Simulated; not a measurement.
# Bands, cutoff and cost in G0W0 for LiTaO3 (R3c), part 2 of 2

Wanted: a G0W0 gap for LiTaO3 (R3c) that is converged in bands and cutoff, or an estimate of the limit.

G0W0 on LDA, plane waves, PAW. Known limits of the many-body steps: not at the basis limit; no spin-orbit coupling; coarse k mesh.

So far. Step 4 (579 empty bands, screening to 180 eV): Against the run with 4×4×4 mesh, 269 empty bands, screening to 108 eV, the gap moves by +0.07 eV. Step 5 (Changing the k mesh: 2×2×2 mesh, 269 empty bands …): Against the run with 4×4×4 mesh, 269 empty bands, screening to 108 eV, the gap moves by −0.04 eV, while the start moved by −0.03 eV.

## 6. Changing the frequency model: 4×4×4 mesh, 579 empty bands, screening to 180 eV, plasmon pole

A plasmon pole stands in for the full frequency dependence of the screening; this run shows what that costs in accuracy. Bands and cutoff differ from the step before, so it is read against an earlier run that matches them.

Contents of input.yaml:

```yaml
crystal:
  lattice:
    - [2.577, 1.4878316437, 4.5943333333]
    - [-2.577, 1.4878316437, 4.5943333333]
    - [0.0, -2.9756632874, 4.5943333333]
  atoms:
    - { symbol: Li, position: [0.2808, 0.2808, 0.2808] }
    - { symbol: Li, position: [0.7808, 0.7808, 0.7808] }
    - { symbol: Ta, position: [0.0009, 0.0009, 0.0009] }
    - { symbol: Ta, position: [0.5009, 0.5009, 0.5009] }
    - { symbol: O, position: [0.11927, 0.3637, 0.72643] }
    - { symbol: O, position: [0.72643, 0.11927, 0.3637] }
    - { symbol: O, position: [0.3637, 0.72643, 0.11927] }
    - { symbol: O, position: [0.22643, 0.8637, 0.61927] }
    - { symbol: O, position: [0.8637, 0.61927, 0.22643] }
    - { symbol: O, position: [0.61927, 0.22643, 0.8637] }
kpoints:
  mp_grid: { grid: [4, 4, 4] }
hamiltonian:
  xc: lda
scf:
  occupations: { method: fixed }
gw:
  n_empty_bands: 579
  ecut_chi: 180.0
  qp_bands: [v3, c3]
  qp_kpoints: band_edges
  screening: { model: godby_needs }
```

On the command line:

```sh
> dft run input.yaml --threads 3 --pin off --max-ram 92160MiB --backend cuda --events-out ev --progress --plain --runs-dir out --devices 1 --max-vram 13GiB  # rebuilt from the run's record
```

Numbers of over 12 decimals in the logs are rounded to 6 here.

The log of the run:

```text
GPUs: using 1 of 1 available (devices: 1).
[...]
GPU FFT provider: cuFFT
GPU libraries: cuBLAS 13.8.2, cuFFT 12.4.0, cuSOLVER 12.3.4
Crystal: 10 atoms, lattice volume = 105.692 Å³
Basis set: ecut = 420 eV, 2079 PW (Γ)
Bands: 44, of which v1, the nominal top of the filled ones, is band 34 counted from 1 (33 counted from 0)
Symmetry: 6 space group operations
[...]
k-points: 13 of 64 (time reversal used)
[...]
1    33      7.1213   -25.5795     4.4803   -20.5486  0.7750     6.5688     6.5707  root
[...]
12    34      7.0103   -25.6352     4.4890   -20.5837  0.7755     6.4460     6.4479  root
    12    35     12.4670   -13.8299    -5.0007   -20.1026  0.8155    13.7468    13.7390  root
    12    36     12.4670   -13.8299    -5.0007   -20.1026  0.8155    13.7468    13.7390  root
    12    37     12.7704   -15.0356    -5.0125   -21.4110  0.8081    14.1422    14.1333  root
[key lines of the parts left out:]
SCF converged after 7 iterations
Free energy (F): -23112.765762 eV
Fermi energy:    7.294415 eV
```

It took 71 s on 1 × NVIDIA H100 80GB HBM3 (shared by 6 runs) with 3 threads of AMD EPYC 7R13 (Zen 3), shared host; peak memory 4.2 GiB; 2.7 min of CPU time.

This step gave:

```yaml
bands_summed: 613
plasmon_pole_fit_frequency: 29.78 eV
rpa_eps_infinity_on_this_mesh_eigenvalues: 4.911, 4.911, 5.009
plane_waves_in_the_screening_matrix: 563
g0w0_gap_on_the_mesh: 5.521 eV
k_of_the_valence_top: 0, 0, 0
k_of_the_conduction_bottom: 0, 0, 0
starting_gap_on_the_mesh: 3.795 eV
least_direct_g0w0_gap_on_the_computed_points: 5.521 eV
```

Against the run with 4×4×4 mesh, 579 empty bands, screening to 180 eV, the gap moves by −0.013 eV.

## 7. Changing the files and raising the bands: 4×4×4 mesh, 859 empty bands, screening to 234 eV, hard PAW files

Other atomic data (hard PAW) test the pseudisation: the cutoff goes from 420 to 930 eV and the valence electrons from 68 to 96, which opens shells that were frozen. Bands and screening cutoff change too, so the step is no clean test of the files.

input.yaml, as its differences from that of step 6:

```diff
@@ -20,2 +20,3 @@
   xc: lda
+  pseudopotentials: { kind: paw, source: dft }
 scf:
@@ -23,6 +24,6 @@
 gw:
-  n_empty_bands: 579
-  ecut_chi: 180.0
+  n_empty_bands: 859
+  ecut_chi: 234.0
   qp_bands: [v3, c3]
   qp_kpoints: band_edges
-  screening: { model: godby_needs }
+  screening: { model: contour_deformation }
```

The log of the run:

```text
GPUs: using 1 of 1 available (devices: 1).
[...]
GPU FFT provider: cuFFT
GPU libraries: cuBLAS 13.8.2, cuFFT 12.4.0, cuSOLVER 12.3.4
Crystal: 10 atoms, lattice volume = 105.692 Å³
Basis set: ecut = 930 eV, 6791 PW (Γ)
Bands: 58, of which v1, the nominal top of the filled ones, is band 48 counted from 1 (47 counted from 0)
Symmetry: 6 space group operations
[...]
k-points: 13 of 64 (time reversal used)
[...]
1    47      8.4730   -25.6212     4.2474   -20.5837  0.7365     7.6725     7.6829  root
[...]
12    48      8.3640   -25.7168     4.2634   -20.6551  0.7367     7.5549     7.5657  root
    12    49     13.8276   -13.7947    -5.2548   -20.0671  0.7763    14.8610    14.8453  root
    12    50     13.8276   -13.7947    -5.2548   -20.0671  0.7763    14.8610    14.8453  root
    12    51     14.1333   -14.9980    -5.3182   -21.3749  0.7649    15.2108    15.1919  root
[key lines of the parts left out:]
SCF converged after 10 iterations
Free energy (F): -36809.195938 eV
Fermi energy:    8.648258 eV
```

The job ended after 2.2 min (1 × NVIDIA H100 80GB HBM3 (shared by 6 runs) with 3 threads; peak memory 4 GiB).

Numbers from this step:

```yaml
bands_summed: 907
rpa_eps_infinity_on_this_mesh_eigenvalues: 4.925, 4.925, 5.023
plane_waves_in_the_screening_matrix: 869
g0w0_gap_on_the_mesh: 5.600 eV
k_of_the_valence_top: 0, 0, 0
k_of_the_conduction_bottom: 0, 0, 0
starting_gap_on_the_mesh: 3.802 eV
least_direct_g0w0_gap_on_the_computed_points: 5.600 eV
```

Against the run with 4×4×4 mesh, 579 empty bands, screening to 180 eV, the gap moves by +0.07 eV.

## 8. Convergence and cost

Times are wall times on 1 × NVIDIA H100 80GB HBM3 (shared by 6 runs) with 3 threads of AMD EPYC 7R13 (Zen 3), shared host, good to a factor of about two.

```
 mesh        files            frequency  bands summed  cutoff (eV)  start (eV)  G0W0 (eV)     time  host memory (GiB)
4×4×4  default PAW  contour deformation           129           54       3.795      5.583     20 s                1.2
4×4×4  default PAW  contour deformation           303          108       3.795      5.462     24 s                1.4
4×4×4  default PAW  contour deformation           613          180       3.795      5.534     72 s                2.1
2×2×2  default PAW  contour deformation           303          108       3.766      5.425    5.9 s                1.2
4×4×4  default PAW         plasmon pole           613          180       3.795      5.521     71 s                4.2
4×4×4     hard PAW  contour deformation           907          234       3.802      5.600  2.2 min                4.0
```

The parts of the quasiparticle energy at the two band edges (eV; QP = start + Σx + Σc − Vxc):

```
      run               edge  start      Σx     Σc     Vxc     Z     QP
129 bands        valence top   7.29  -25.95   4.86  -20.98  0.75   7.19
129 bands  conduction bottom  11.09  -13.63  -4.28  -19.59  0.80  12.77
303 bands        valence top   7.29  -25.95   4.60  -20.98  0.75   6.93
303 bands  conduction bottom  11.09  -13.63  -4.67  -19.59  0.80  12.39
613 bands        valence top   7.29  -25.95   4.35  -20.98  0.74   6.68
613 bands  conduction bottom  11.09  -13.63  -4.84  -19.59  0.80  12.21
```

## 9. Results

| Property | Result |
| --- | --- |
| 129 bands, 54 eV | 5.583 eV |
| 303 bands, 108 eV | 5.462 eV |
| 613 bands, 180 eV | 5.534 eV |
| mesh and start | 4×4×4, LDA |

In words: From 129 to 613 bands the gap moves by −0.05 eV while the time grows 3.5-fold. Σc changes by −0.51 eV at the valence top and −0.56 eV at the conduction bottom, so the levels themselves move more than the gap between them. The gap turns back along the series, so no limit is drawn from it. On the 2×2×2 mesh in place of 4×4×4 the gap differs by −0.04 eV, of which −0.03 eV is already in the start. The plasmon-pole model gives −0.01 eV against contour deformation, 1 % of the correction, and saved no time in this program. With hard PAW files and 907 bands the gap is 5.60 eV. The many-body steps are scalar-relativistic: spin-orbit coupling is not in them.

[Paths, hosts, dates, memory and timing lines, banners, echoed tables and standing remarks are left out of the program output.]

[Logs are printed without paths, hosts, clocks, repeated set-up lines and the standing remarks that a program may print on its own settings, such as how far it seeks lower states.]

[Runs of the session that timed out or met a known fault of the program may be left out.]

[Cells called generated may have been cut or substituted from an entry of the Crystallography Open Database or the Materials Project.]

[Hosts, paths, dates, database ids (printed as entryN), source tags and the programs' standing remarks are cut or masked in the printed files.]
